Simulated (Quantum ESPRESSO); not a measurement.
# ScS (Fm-3m): potentials for phonons

Wanted: the same phonon run on ScS (Fm-3m) at several levels.

Main program and level: Quantum ESPRESSO 7.5; DFT LDA, scalar-relativistic, plane waves, PseudoDojo norm-conserving pseudopotentials.

This is a report of a sequence of runs, with most program output left out.

The database entry behind the starting cell differs from later determinations by our own check (about 0.5 % short, Sc-poor sample), so it need not match the best structure at ambient conditions.

## (1) The starting structure

The structure is cubic, space group Fm-3m (No. 225). The conventional cell has a = 5.166 Å, b = 5.166 Å, c = 5.166 Å, α = 90.00°, β = 90.00°, γ = 90.00°. Nearest to Sc lie 6 S at 2.58 Å. Nearest to S lie 6 Sc at 2.58 Å. Farther neighbours and most contacts between anions are not listed.

## (2) A probe with smearing

A cheap run with smearing and empty bands tells whether the crystal has a gap, which decides between fixed occupations and smearing later on.

probe.in reads:

```
 &control
    calculation='scf',
    prefix='x',
    outdir='./tmp',
    pseudo_dir='./pseudo',
    tprnfor=.true.,
    tstress=.true.,
    verbosity='high',
 /
 &system
    ibrav=0,
    nat=2,
    ntyp=2,
    ecutwfc=70.0,
    occupations='smearing',
    smearing='gaussian',
    degauss=0.01,
 /
 &electrons
    conv_thr=1.0d-07,
    mixing_beta=0.7,
    electron_maxstep=100,
 /
ATOMIC_SPECIES
 Sc     44.9559  Sc.upf
 S      32.0600  S.upf
CELL_PARAMETERS angstrom
     0.000000000    2.583000000    2.583000000
     2.583000000    0.000000000    2.583000000
     2.583000000    2.583000000    0.000000000
ATOMIC_POSITIONS crystal
 Sc     0.500000000   0.500000000   0.500000000
 S      0.000000000   0.000000000   0.000000000
K_POINTS automatic
 6 6 6 0 0 0
```

Command:

```sh
$ OMP_NUM_THREADS=1 mpirun -n 4 pw.x -nk 4 -in probe.in > probe.out
```

The job ended after 2.7 s (4 MPI ranks of Arm Neoverse V1, shared host; 10 s of CPU time).

Read from the output:

- volume per atom: 17.23 Å³
- pressure: -4.628 GPa
- gap on the k-mesh: 0 eV

No gap opens on this mesh, so smearing is kept; the start stands at -4.6 GPa.

## (3) Relaxation

Frequencies change by per cents with a per cent of volume, so the structure is first brought to rest at this level of theory.

relax.in reads:

```
 &control
    calculation='vc-relax',
    prefix='x',
    outdir='./tmp',
    pseudo_dir='./pseudo',
    tprnfor=.true.,
    tstress=.true.,
    forc_conv_thr=2.0d-05,
    etot_conv_thr=1.0d-07,
    nstep=40,
 /
 &system
    ibrav=0,
    nat=2,
    ntyp=2,
    ecutwfc=70.0,
    occupations='smearing',
    smearing='mv',
    degauss=0.02,
 /
 &electrons
    conv_thr=1.0d-11,
    mixing_beta=0.7,
    electron_maxstep=100,
 /
 &ions
 /
 &cell
    press_conv_thr=0.2,
 /
ATOMIC_SPECIES
 Sc     44.9559  Sc.upf
 S      32.0600  S.upf
CELL_PARAMETERS angstrom
     0.000000000    2.583000000    2.583000000
     2.583000000    0.000000000    2.583000000
     2.583000000    2.583000000    0.000000000
ATOMIC_POSITIONS crystal
 Sc     0.500000000   0.500000000   0.500000000
 S      0.000000000   0.000000000   0.000000000
K_POINTS automatic
 10 10 10 0 0 0
```

Command:

```sh
$ OMP_NUM_THREADS=1 mpirun -n 4 pw.x -nk 4 -in relax.in > relax.out
```

Elapsed: 38 s, on 4 MPI ranks; 2.5 min of CPU time.

Relaxation path:

```csv
step,energy less that of the first step (eV),largest force (eV/Å),pressure (GPa),volume (Å³)
1,0.0000,0.0000,-4.60,34.47
2,-0.0168,0.0000,-2.08,33.66
3,-0.0207,0.0000,0.14,33.03
4,-0.0208,0.0000,0.00,33.07
5,-0.0208,0.0000,0.00,33.07
6,-0.0189,0.0000,-0.11,33.07
```

```csv
"conventional cell, symmetrised",before,after,change
a (Å),5.166,5.095,-1.4 %
b (Å),5.166,5.095,-1.4 %
c (Å),5.166,5.095,-1.4 %
volume (Å³/atom),17.23,16.54,-4.0 %
```

Final coordinates:

```xyz
2
Lattice="0.0000 2.5477 2.5477 2.5477 0.0000 2.5477 2.5477 2.5477 0.0000" Properties=species:S:1:pos:R:3 pbc="T T T"
Sc    2.5477    2.5477    2.5477
S     0.0000    0.0000    0.0000
```

The last row of the table of steps is pw.x's closing run on a basis chosen anew for the final cell, so its energy can jump.

This step gave:

- volume per atom: 16.54 Å³
- pressure: -0.1050 GPa

The volume changes by -4.0 % from the cell with which this run began.

## (4) Relaxation

A variable-cell run keeps the plane waves of its start, so its end shows a stress on a fresh basis; a second run from that cell removes it.

Edit relax.in of step 3 so:

```diff
@@ -34,5 +34,5 @@
 CELL_PARAMETERS angstrom
-     0.000000000    2.583000000    2.583000000
-     2.583000000    0.000000000    2.583000000
-     2.583000000    2.583000000    0.000000000
+     0.000000000    2.547653418    2.547653418
+     2.547653418    0.000000000    2.547653418
+     2.547653418    2.547653418    0.000000000
 ATOMIC_POSITIONS crystal
```

Elapsed: 26 s, on 4 MPI ranks; 1.7 min of CPU time.

Little changed from the start: no atom moved by 0.005 Å and no cell edge by 0.1 %.

Read from the output:

```yaml
volume_per_atom: 16.52 Å³
pressure: -0.002 GPa
```

## (5) Ground state

The response is built on this ground state, so it is converged far tighter than an energy would need. Smearing stays on, as the first look found no gap above 0.3 eV.

scf.in reads:

```
 &control
    calculation='scf',
    prefix='x',
    outdir='./tmp',
    pseudo_dir='./pseudo',
    tprnfor=.true.,
    tstress=.true.,
 /
 &system
    ibrav=0,
    nat=2,
    ntyp=2,
    ecutwfc=70.0,
    occupations='smearing',
    smearing='mv',
    degauss=0.02,
 /
 &electrons
    conv_thr=1.0d-12,
    mixing_beta=0.7,
    electron_maxstep=100,
 /
ATOMIC_SPECIES
 Sc     44.9559  Sc.upf
 S      32.0600  S.upf
CELL_PARAMETERS angstrom
     0.000000000    2.546922539    2.546922539
     2.546922539    0.000000000    2.546922539
     2.546922539    2.546922539    0.000000000
ATOMIC_POSITIONS crystal
 Sc     0.500000000   0.500000000   0.500000000
 S      0.000000000   0.000000000   0.000000000
K_POINTS automatic
 10 10 10 0 0 0
```

Command:

```sh
$ OMP_NUM_THREADS=1 mpirun -n 4 pw.x -nk 4 -in scf.in > scf.out
```

The job ended after 8.4 s (4 MPI ranks; 33 s of CPU time).

The cell stands at -0.002 GPa, close enough for phonons.

## (6) Zone-centre response

At q = 0 one unit cell holds all displacements; symmetry groups them into irreducible representations that are solved one by one. With smeared occupations no response to a homogeneous field can be asked.

ph.in reads:

```
phonons
 &inputph
    prefix='x',
    outdir='./tmp',
    fildyn='g.dyn',
    tr2_ph=1.0d-18,
    alpha_mix(1)=0.4,
    nmix_ph=8,
 /
0.000000000000 0.000000000000 0.000000000000
```

Command:

```sh
$ OMP_NUM_THREADS=1 mpirun -n 4 ph.x -nk 4 -in ph.in > ph.out
```

It took 1.9 min on 4 MPI ranks; 7.4 min of CPU time.

Numbers from this step:

| Quantity | Value |
| --- | --- |
| largest acoustic frequency at the zone centre before the sum rule | -0.77 cm⁻¹ |
| highest optical zone-centre mode (no LO-TO term) | 337.5 cm⁻¹ |
| lowest optical zone-centre mode | 337.5 cm⁻¹ |

The acoustic modes at Γ come out as far as 0.8 cm⁻¹ from zero, where they should vanish, a small numerical error.

## (7) Modes with the sum rule

A rigid shift of the crystal must cost nothing, but grids and finite bases break this; the acoustic sum rule is imposed before the matrix is diagonalised again.

dynmat.in reads:

```
 &input
    fildyn='g.dyn',
    asr='simple',
    fileig='dynmat.eig',
 /
```

Command:

```sh
$ dynmat.x -in dynmat.in > dynmat.out
```

Elapsed: 0.47 s, on 1 thread.

Unit eigenvectors of the mass-weighted matrix after the sum rule; no LO-TO term. Modes at Γ, with each element's share of the kinetic energy:

```csv
mode,frequency (cm⁻¹),symmetry,Sc %,S %
1,0.0,acoustic,58,42
2,0.0,acoustic,58,42
3,0.0,acoustic,58,42
4,337.5,T1u,42,58
5,337.5,T1u,42,58
6,337.5,T1u,42,58
```

Displacements in mode 4 (337.5 cm⁻¹), the largest set to 1:
```
Sc1 -0.10 -0.71  0.00
S2   0.15  1.00  0.00
```

The rule moves no optical mode by more than 0.1 cm⁻¹.

## (8) Relaxing the cell and atoms, LDA, GBRV ultrasoft

The potential files change with the level, under the same file names as before.

This step: DFT LDA, scalar-relativistic, plane waves, GBRV ultrasoft pseudopotentials (Quantum ESPRESSO 7.5).

Edit relax.in of step 4 so:

```diff
@@ -15,3 +15,4 @@
     ntyp=2,
-    ecutwfc=70.0,
+    ecutwfc=40.0,
+    ecutrho=240.0,
     occupations='smearing',
@@ -34,5 +35,5 @@
 CELL_PARAMETERS angstrom
-     0.000000000    2.547653418    2.547653418
-     2.547653418    0.000000000    2.547653418
-     2.547653418    2.547653418    0.000000000
+     0.000000000    2.546922539    2.546922539
+     2.546922539    0.000000000    2.546922539
+     2.546922539    2.546922539    0.000000000
 ATOMIC_POSITIONS crystal
```

Command:

```sh
$ OMP_NUM_THREADS=1 mpirun -n 4 pw.x -nk 4 -in relax.in > relax.out
```

It took 18 s on 4 MPI ranks; 72 s of CPU time.

Little changed from the start: no atom moved by 0.005 Å and no cell edge by 0.1 %.

Numbers from this step:

```yaml
volume_per_atom: 16.55 Å³
pressure: 0.001 GPa
```

## (9) Ground state, LDA, GBRV ultrasoft

Edit scf.in of step 5 so:

```diff
@@ -12,3 +12,4 @@
     ntyp=2,
-    ecutwfc=70.0,
+    ecutwfc=40.0,
+    ecutrho=240.0,
     occupations='smearing',
@@ -26,5 +27,5 @@
 CELL_PARAMETERS angstrom
-     0.000000000    2.546922539    2.546922539
-     2.546922539    0.000000000    2.546922539
-     2.546922539    2.546922539    0.000000000
+     0.000000000    2.548444793    2.548444793
+     2.548444793    0.000000000    2.548444793
+     2.548444793    2.548444793    0.000000000
 ATOMIC_POSITIONS crystal
```

Command:

```sh
$ OMP_NUM_THREADS=1 mpirun -n 4 pw.x -nk 4 -in scf.in > scf.out
```

The job ended after 5.6 s (4 MPI ranks; 22 s of CPU time).

## (10) Zone-centre response, LDA, GBRV ultrasoft

It starts from a fresh copy of the ground state of step 9.

ph.in is that of step 6.

Command:

```sh
$ OMP_NUM_THREADS=1 mpirun -n 4 ph.x -nk 4 -in ph.in > ph.out
```

It took 57 s on 4 MPI ranks; 3.8 min of CPU time.

Read from the output:

| Quantity | Value |
| --- | --- |
| largest acoustic frequency at the zone centre before the sum rule | -7.22 cm⁻¹ |
| highest optical zone-centre mode (no LO-TO term) | 336.7 cm⁻¹ |
| lowest optical zone-centre mode | 336.7 cm⁻¹ |

The acoustic modes at Γ come out as far as 7.2 cm⁻¹ from zero, where they should vanish, a small numerical error.

## (11) Zone-centre analysis, LDA, GBRV ultrasoft

dynmat.in is that of step 7.

Command:

```sh
$ dynmat.x -in dynmat.in > dynmat.out
```

Run time: 0.47 s. Hardware: 1 thread.

Read from the output:

* highest optical zone-centre mode (no LO-TO term): 336.8 cm⁻¹
* lowest optical zone-centre mode: 336.8 cm⁻¹

Unit eigenvectors of the mass-weighted matrix after the sum rule; no LO-TO term. Modes at Γ, with each element's share of the kinetic energy:

```csv
mode,frequency (cm⁻¹),symmetry,Sc %,S %
1,0.0,acoustic,58,42
2,0.0,acoustic,58,42
3,0.0,acoustic,58,42
4,336.8,T1u,42,58
5,336.8,T1u,42,58
6,336.8,T1u,42,58
```

With LDA and GBRV ultrasoft the highest optical mode lies at 337 cm⁻¹, -0.2 % from the first level, in a cell 0.2 % larger.

## (12) All levels side by side

Simple sum rule. Levels:

```csv
functional,potentials,ecutwfc (Ry),k mesh,volume (Å³/atom),pressure (GPa),gap (eV),optical mode 1 (cm⁻¹),optical mode 2 (cm⁻¹),optical mode 3 (cm⁻¹),mean ε∞,CPU time (s)
LDA,PseudoDojo norm-conserving,70,10x10x10,16.52,0,0,337.5,337.5,337.5,–,479.1
LDA,GBRV ultrasoft,40,10x10x10,16.55,0,0,336.8,336.8,336.8,–,248.5
```

## (13) Results

```
space group after relaxation                                                        : Fm-3m
volume per atom                                                                     : 16.5 Å³
highest optical zone-centre mode (no LO-TO term)                                    : 337.5 cm⁻¹
imaginary optical modes at the zone centre, first level (no q mesh in this session) : none
highest listed optical mode, LDA with PseudoDojo NC                                 : 337.5 cm⁻¹
highest listed optical mode, LDA with GBRV ultrasoft                                : 336.8 cm⁻¹
```

**Reading.** Counted from their means, the levels span 0.2 % in volume and 0.2 % in the highest listed mode, with one functional throughout. Left out of this account: PBE with PseudoDojo NC, since it is gradient-corrected and no frozen-mode check or second program bears its response out. What is said of the levels holds for those shown. At the LDA level the optical modes of ScS (Fm-3m) at the zone centre lie at 337 cm⁻¹. These are harmonic frequencies at zero temperature: anharmonic shifts and linewidths and thermal expansion are left out. In a metal the frequencies hang on the k mesh and the smearing, most of all near Kohn anomalies. The runs are without spin polarisation, although the cell has an odd electron count or an open d or f shell, so a magnetic state was not tested. The relaxation ran at 70 Ry, under the 78 Ry recommended for these files; the stress of so short a basis can leave the cell about one per cent too small. The LDA runs differ in the fit of the correlation energy, Perdew-Zunger in some and Perdew-Wang in others.

[Host names and launcher messages were left out of these logs when they were recorded.]

[Logs are printed without paths, hosts, clocks, repeated set-up lines and the standing remarks that a program may print on its own settings, such as how far it seeks lower states.]

[Hosts, paths, dates, database ids (printed as entryN), source tags and the programs' standing remarks are cut or masked in the printed files.]
